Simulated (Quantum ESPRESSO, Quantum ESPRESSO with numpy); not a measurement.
# Carriers in BAs

How do electrons and holes move in BAs? Find the band edges, their curvature and the transport coefficients against doping.

Method: DFT LDA, scalar-relativistic, plane waves, GBRV ultrasoft pseudopotentials, in Quantum ESPRESSO 7.5.

This is a report of a sequence of runs, with most program output left out.

## (1) The starting structure

It takes space group P6_3mc (No. 186, hexagonal). Conventional cell: a = 3.391 Å, b = 3.391 Å, c = 5.610 Å, α = 90.00°, β = 90.00°, γ = 120.00°. Nearest to B lie 4 As at 2.08 to 2.10 Å. Nearest to As lie 4 B at 2.08 to 2.10 Å. Farther neighbours are not listed.

## (2) A first look on a coarse mesh

A cheap first run: it tells metal from semiconductor and sets the mesh and the occupations of what follows.

probe.in reads:

```
&CONTROL
  calculation = 'scf'
  prefix      = 'x'
  outdir      = './tmp'
  pseudo_dir  = './pseudo'
  tprnfor     = .true.
  tstress     = .true.
  verbosity   = 'high'
/
&SYSTEM
  ibrav       = 0
  nat         = 4
  ntyp        = 2
  ecutwfc     = 40.0
  ecutrho     = 240.0
  occupations = 'smearing'
  smearing    = 'gaussian'
  degauss     = 0.01
/
&ELECTRONS
  conv_thr         = 1.0d-07
  mixing_beta      = 0.7
  electron_maxstep = 100
/
ATOMIC_SPECIES
 B      10.8100  B.upf
 As     74.9216  As.upf
CELL_PARAMETERS angstrom
     3.390934006    0.000000000    0.000000000
    -1.695467003    2.936634992    0.000000000
     0.000000000    0.000000000    5.609546000
ATOMIC_POSITIONS crystal
 B      0.333333333   0.666666667   0.374676000
 B      0.666666667   0.333333333   0.874676000
 As     0.333333333   0.666666667   0.000323000
 As     0.666666667   0.333333333   0.500323000
K_POINTS automatic
 6 6 4 0 0 0
```

Run with:

```
> OMP_NUM_THREADS=1 mpirun -n 4 pw.x -nk 4 -in probe.in > probe.out
```

Wall time 2.9 s (4 MPI ranks of Arm Neoverse V2, shared host); peak memory 0.08 GiB.

A gap read on the k-mesh alone can miss the band edges.

This step gave:

```
free energy                  : -1256.8582 eV
energy per atom              : -314.2145 eV
volume per atom              : 13.96 Å³
pressure                     : -5.903 GPa
gap on the ground-state mesh : 1.080 eV
```

The cell starts stretched (-5.9 GPa), and the mesh shows a gap of 1.08 eV.

## (3) Relaxation

Band edges move by tens of meV for each per cent of volume, so cell and ions are relaxed before anything is read from the bands.

relax.in reads:

```
&CONTROL
  calculation   = 'vc-relax'
  prefix        = 'x'
  outdir        = './tmp'
  pseudo_dir    = './pseudo'
  tprnfor       = .true.
  tstress       = .true.
  forc_conv_thr = 2.0d-05
  etot_conv_thr = 1.0d-07
  nstep         = 40
/
&SYSTEM
  ibrav       = 0
  nat         = 4
  ntyp        = 2
  ecutwfc     = 40.0
  ecutrho     = 240.0
  occupations = 'fixed'
  nbnd        = 10
/
&ELECTRONS
  conv_thr         = 1.0d-11
  mixing_beta      = 0.7
  electron_maxstep = 100
/
&IONS
/
&CELL
  press_conv_thr = 0.1
/
ATOMIC_SPECIES
 B      10.8100  B.upf
 As     74.9216  As.upf
CELL_PARAMETERS angstrom
     3.390934006    0.000000000    0.000000000
    -1.695467003    2.936634992    0.000000000
     0.000000000    0.000000000    5.609546000
ATOMIC_POSITIONS crystal
 B      0.333333333   0.666666667   0.374676000
 B      0.666666667   0.333333333   0.874676000
 As     0.333333333   0.666666667   0.000323000
 As     0.666666667   0.333333333   0.500323000
K_POINTS automatic
 9 9 4 0 0 0
```

Run with:

```
> OMP_NUM_THREADS=1 mpirun -n 4 pw.x -nk 4 -in relax.in > relax.out
```

It took 21 s on 4 MPI ranks; peak memory 0.08 GiB; 82 s of CPU time.

Step by step:

```csv
step,energy less that of the first step (eV),largest force (eV/Å),volume (Å³)
1,0.0000,0.0065,55.86
2,-0.0416,0.0153,54.19
3,-0.0460,0.0103,53.41
4,-0.0460,0.0048,53.46
5,-0.0460,0.0019,53.46
6,-0.0460,0.0000,53.46
7,-0.0451,0.0000,53.46
```

```csv
"conventional cell, symmetrised",before,after,change
a (Å),3.391,3.341,-1.5 %
b (Å),3.391,3.341,-1.5 %
c (Å),5.610,5.531,-1.4 %
volume (Å³/atom),13.96,13.36,-4.3 %
```

The relaxed structure:

```cif
data_structure
_symmetry_space_group_name_H-M 'P 1'
_symmetry_Int_Tables_number 1
_cell_length_a 3.3406
_cell_length_b 3.3406
_cell_length_c 5.5315
_cell_angle_alpha 90.000
_cell_angle_beta 90.000
_cell_angle_gamma 120.000
_cell_volume 53.46
loop_
_atom_site_label
_atom_site_type_symbol
_atom_site_fract_x
_atom_site_fract_y
_atom_site_fract_z
_atom_site_occupancy
B1 B 0.33333 0.66667 0.37455 1
B2 B 0.66667 0.33333 0.87455 1
As3 As 0.33333 0.66667 0.00045 1
As4 As 0.66667 0.33333 0.50045 1
```

Numbers from this step:

```
free energy                  : -1256.9244 eV
energy per atom              : -314.2311 eV
volume per atom              : 13.36 Å³
pressure                     : -0.01400 GPa
gap on the ground-state mesh : 1.083 eV
```

The relaxation ends with a largest force of 1.2e-5 eV/Å.

## (4) Ground state

The self-consistent density of the unstrained cell, on which its band runs build.

scf.in reads:

```
&CONTROL
  calculation = 'scf'
  prefix      = 'x'
  outdir      = './tmp'
  pseudo_dir  = './pseudo'
  tprnfor     = .true.
  tstress     = .true.
/
&SYSTEM
  ibrav       = 0
  nat         = 4
  ntyp        = 2
  ecutwfc     = 40.0
  ecutrho     = 240.0
  occupations = 'fixed'
  nbnd        = 10
/
&ELECTRONS
  conv_thr         = 1.0d-12
  mixing_beta      = 0.7
  electron_maxstep = 100
/
ATOMIC_SPECIES
 B      10.8100  B.upf
 As     74.9216  As.upf
CELL_PARAMETERS angstrom
     3.340624237    0.000000000    0.000000000
    -1.670312119    2.893065454    0.000000000
     0.000000000    0.000000000    5.531452356
ATOMIC_POSITIONS crystal
 B      0.333333333   0.666666667   0.374548371
 B      0.666666667   0.333333333   0.874548371
 As     0.333333333   0.666666667   0.000450629
 As     0.666666667   0.333333333   0.500450629
K_POINTS automatic
 9 9 4 0 0 0
```

Run with:

```
> OMP_NUM_THREADS=1 mpirun -n 4 pw.x -nk 4 -in scf.in > scf.out
```

Run time: 5.1 s. Hardware: 4 MPI ranks; peak memory 0.08 GiB; 20 s of CPU time.

At this level the gap is 1.08 eV on the k-mesh of the self-consistent run, which can miss the band edges.

## (5) Bands over the whole zone

Transport needs the bands over the whole zone. They are solved at fixed density on 24×24×10 points, with empty bands.

nscf.in, as its differences from scf.in of step 4:

```diff
@@ -1,3 +1,4 @@
 &CONTROL
-  calculation = 'scf'
+  verbosity = 'high'
+  calculation = 'nscf'
   prefix      = 'x'
@@ -5,6 +6,5 @@
   pseudo_dir  = './pseudo'
-  tprnfor     = .true.
-  tstress     = .true.
 /
 &SYSTEM
+  nbnd = 18
   ibrav       = 0
@@ -15,5 +15,6 @@
   occupations = 'fixed'
-  nbnd        = 10
 /
 &ELECTRONS
+  diago_full_acc = .true.
+  diago_thr_init = 1.0d-9
   conv_thr         = 1.0d-12
@@ -35,2 +36,2 @@
 K_POINTS automatic
- 9 9 4 0 0 0
+ 24 24 10 0 0 0
```

Run with:

```
> OMP_NUM_THREADS=1 mpirun -n 4 pw.x -nk 4 -in nscf.in > nscf.out
```

Wall time 38 s (4 MPI ranks); peak memory 0.08 GiB.

Numbers from this step:

| Property | Result |
| --- | --- |
| gap on the band mesh | 1.043 eV |

## (6) Bands along a path

Eigenvalues along a path through the zone show the dispersion between the points of the mesh.

A path through the symmetry points, for the eye.

bands.in, as its differences from nscf.in of step 5:

```diff
@@ -2,3 +2,3 @@
   verbosity = 'high'
-  calculation = 'nscf'
+  calculation = 'bands'
   prefix      = 'x'
@@ -35,3 +35,12 @@
  As     0.666666667   0.333333333   0.500450629
-K_POINTS automatic
- 24 24 10 0 0 0
+K_POINTS crystal
+ 75
+   0.000000000  0.000000000  0.000000000 1
+   0.062500000  0.000000000  0.000000000 1
+   0.125000000  0.000000000  0.000000000 1
+   0.187500000  0.000000000  0.000000000 1
+   0.250000000  0.000000000  0.000000000 1
+   0.312500000  0.000000000  0.000000000 1
+   0.375000000  0.000000000  0.000000000 1
+   0.437500000  0.000000000  0.000000000 1
+      [... 67 more points cut here ...]
```

Run with:

```
> OMP_NUM_THREADS=1 mpirun -n 4 pw.x -nk 4 -in bands.in > bands.out
```

Run time: 8.4 s. Hardware: 4 MPI ranks; peak memory 0.08 GiB; 33 s of CPU time.

The electronic bands at the labelled points (eV, zero at the Fermi or highest occupied level of the dense run; v1 is the highest filled band, c1 the lowest empty one):

```csv
point,v4,v3,v2,v1,c1,c2,c3,c4
Γ,-2.12,-0.40,0.00,0.00,2.27,2.72,2.72,3.10
halfway,-3.79,-3.47,-1.87,-1.26,1.68,3.94,4.33,4.43
M,-6.30,-4.33,-4.11,-2.09,1.04,3.71,4.17,4.58
halfway,-6.34,-5.46,-4.23,-3.50,2.09,3.34,5.50,6.08
K,-7.26,-4.92,-4.92,-4.68,1.17,6.23,6.23,7.60
halfway,-4.79,-4.07,-2.24,-2.10,3.02,3.49,4.32,4.74
Γ,-2.12,-0.40,0.00,0.00,2.27,2.72,2.72,3.10
halfway,-1.91,-1.91,-0.48,-0.48,2.45,3.20,3.20,3.46
A,-1.29,-1.29,-1.29,-1.29,2.94,2.94,4.18,4.18
halfway,-3.98,-3.98,-2.59,-2.59,2.34,2.34,5.01,5.01
L,-3.44,-3.44,-3.38,-3.38,1.73,1.73,2.73,2.73
halfway,-5.09,-5.09,-3.05,-3.05,2.51,2.51,4.24,4.24
H,-6.28,-6.28,-2.88,-2.88,2.76,2.76,4.82,4.82
halfway,-3.89,-3.89,-3.59,-3.59,3.48,3.48,4.82,4.82
A,-1.29,-1.29,-1.29,-1.29,2.94,2.94,4.18,4.18
jump to L,-3.44,-3.44,-3.38,-3.38,1.73,1.73,2.73,2.73
halfway,-5.16,-4.09,-3.31,-2.57,1.29,2.16,3.62,4.91
M,-6.30,-4.33,-4.11,-2.09,1.04,3.71,4.17,4.58
jump to H,-6.28,-6.28,-2.88,-2.88,2.76,2.76,4.82,4.82
halfway,-7.00,-5.27,-3.90,-3.90,2.30,4.29,4.29,7.24
K,-7.26,-4.92,-4.92,-4.68,1.17,6.23,6.23,7.60
```

The path shows an indirect gap of 1.04 eV (valence top at Γ, conduction bottom at M). The least direct gap is 2.27 eV.

## (7) Effective masses

The curvature is taken from levels at small steps around each extremum, in 13 directions and at two step lengths.

bands.in: that of step 6 with these lines changed.

```diff
@@ -36,11 +36,11 @@
 K_POINTS crystal
- 75
-   0.000000000  0.000000000  0.000000000 1
-   0.062500000  0.000000000  0.000000000 1
-   0.125000000  0.000000000  0.000000000 1
-   0.187500000  0.000000000  0.000000000 1
-   0.250000000  0.000000000  0.000000000 1
-   0.312500000  0.000000000  0.000000000 1
-   0.375000000  0.000000000  0.000000000 1
-   0.437500000  0.000000000  0.000000000 1
-      [... 67 more points cut here ...]
+ 159
+   0.000000000 -0.500000000  0.000000000 1
+   0.021267074 -0.510633537  0.000000000 1
+   0.000000000 -0.481582173  0.000000000 1
+   0.000000000 -0.500000000  0.035214319 1
+   0.015038093 -0.494495676  0.000000000 1
+   0.015038093 -0.520542416  0.000000000 1
+   0.015038093 -0.507519046  0.024900284 1
+   0.015038093 -0.507519046 -0.024900284 1
+      [... 151 more points cut here ...]
```

Wall time 17 s (4 MPI ranks); peak memory 0.08 GiB; 67 s of CPU time.

Numbers from this step:

| Quantity | Value |
| --- | --- |
| gap | 1.043 eV |
| least direct gap at the extrema | 2.275 eV |

Principal masses from central differences at 0.008 and 0.03 1/Å; none where several bands meet, where no mass tensor could be fitted or where the gap at the point is too small for a parabola; 0.04 and 0.08 1/Å away from Γ, extrapolated to zero step, since the plane-wave count jumps with k. Band extrema:

```csv
band,point,k1,k2,k3,valleys in the zone,degeneracy,E - E_VBM (eV),direct gap there (eV),m1 (m_e),m2 (m_e),m3 (m_e),DOS mass of one valley (m_e),conductivity mass (m_e),non-parabolicity (1/eV)
conduction,M,0,-0.5,0,3,1,1.043,3.137,0.122,1.21,1.38,0.589,0.309,-
conduction,K,0.3333,0.3333,0,2,1,1.173,5.855,0.243,0.419,0.419,0.35,0.338,-
valence,Γ,0,0,0,1,2,0,2.275,-,-,-,-,-,-
```

Cartesian directions of the cell. Directional masses, by row:

```csv
band,point,branch from the edge,offset from the edge (eV),m along 100 (m_e),m along 010 (m_e),m along 001 (m_e),m along 110 (m_e),m along 101 (m_e),m along 011 (m_e),m along 111 (m_e)
conduction,M,1,0,0.122,1.38,1.21,0.225,0.222,1.29,0.309
conduction,K,1,0,0.419,0.419,0.243,0.419,0.308,0.308,0.338
valence,Γ,1,0,0.53,0.53,0.524,0.53,0.527,0.527,0.528
valence,Γ,2,0,0.162,0.162,0.524,0.162,0.248,0.248,0.211
```

Band alignment, in eV, zero at the valence-band maximum:

```csv
,energy (eV)
conduction M,1.04
conduction K,1.17
valence Γ,0.00
valence Γ,0.00
```

The refined gap is 1.043 eV, 39 meV under the value on the ground-state mesh, which misses an extremum.

## (8) Transport from the interpolated bands

The bands are interpolated by star functions and summed on a fine mesh. With rigid bands and one relaxation time τ, the Seebeck coefficient is free of τ and the conductivities scale with it.

This step: DFT LDA, scalar-relativistic, plane waves, GBRV ultrasoft pseudopotentials (Quantum ESPRESSO with numpy post-processing).

This step gave:

* hole density-of-states mass at 300 K: 0.66 m_e, all valleys
* electron density-of-states mass at 300 K: 1.13 m_e, all valleys; rough where light
* gap used: 1.043 eV

[end of part 1 of 2]

[Launcher and loader lines and one remark on files are left out of these logs.]

[Logs are printed without paths, hosts, clocks, repeated set-up lines and the standing remarks that a program may print on its own settings, such as how far it seeks lower states.]

[Hosts, paths, dates, database ids (printed as entryN), source tags and the programs' standing remarks are cut or masked in the printed files.]
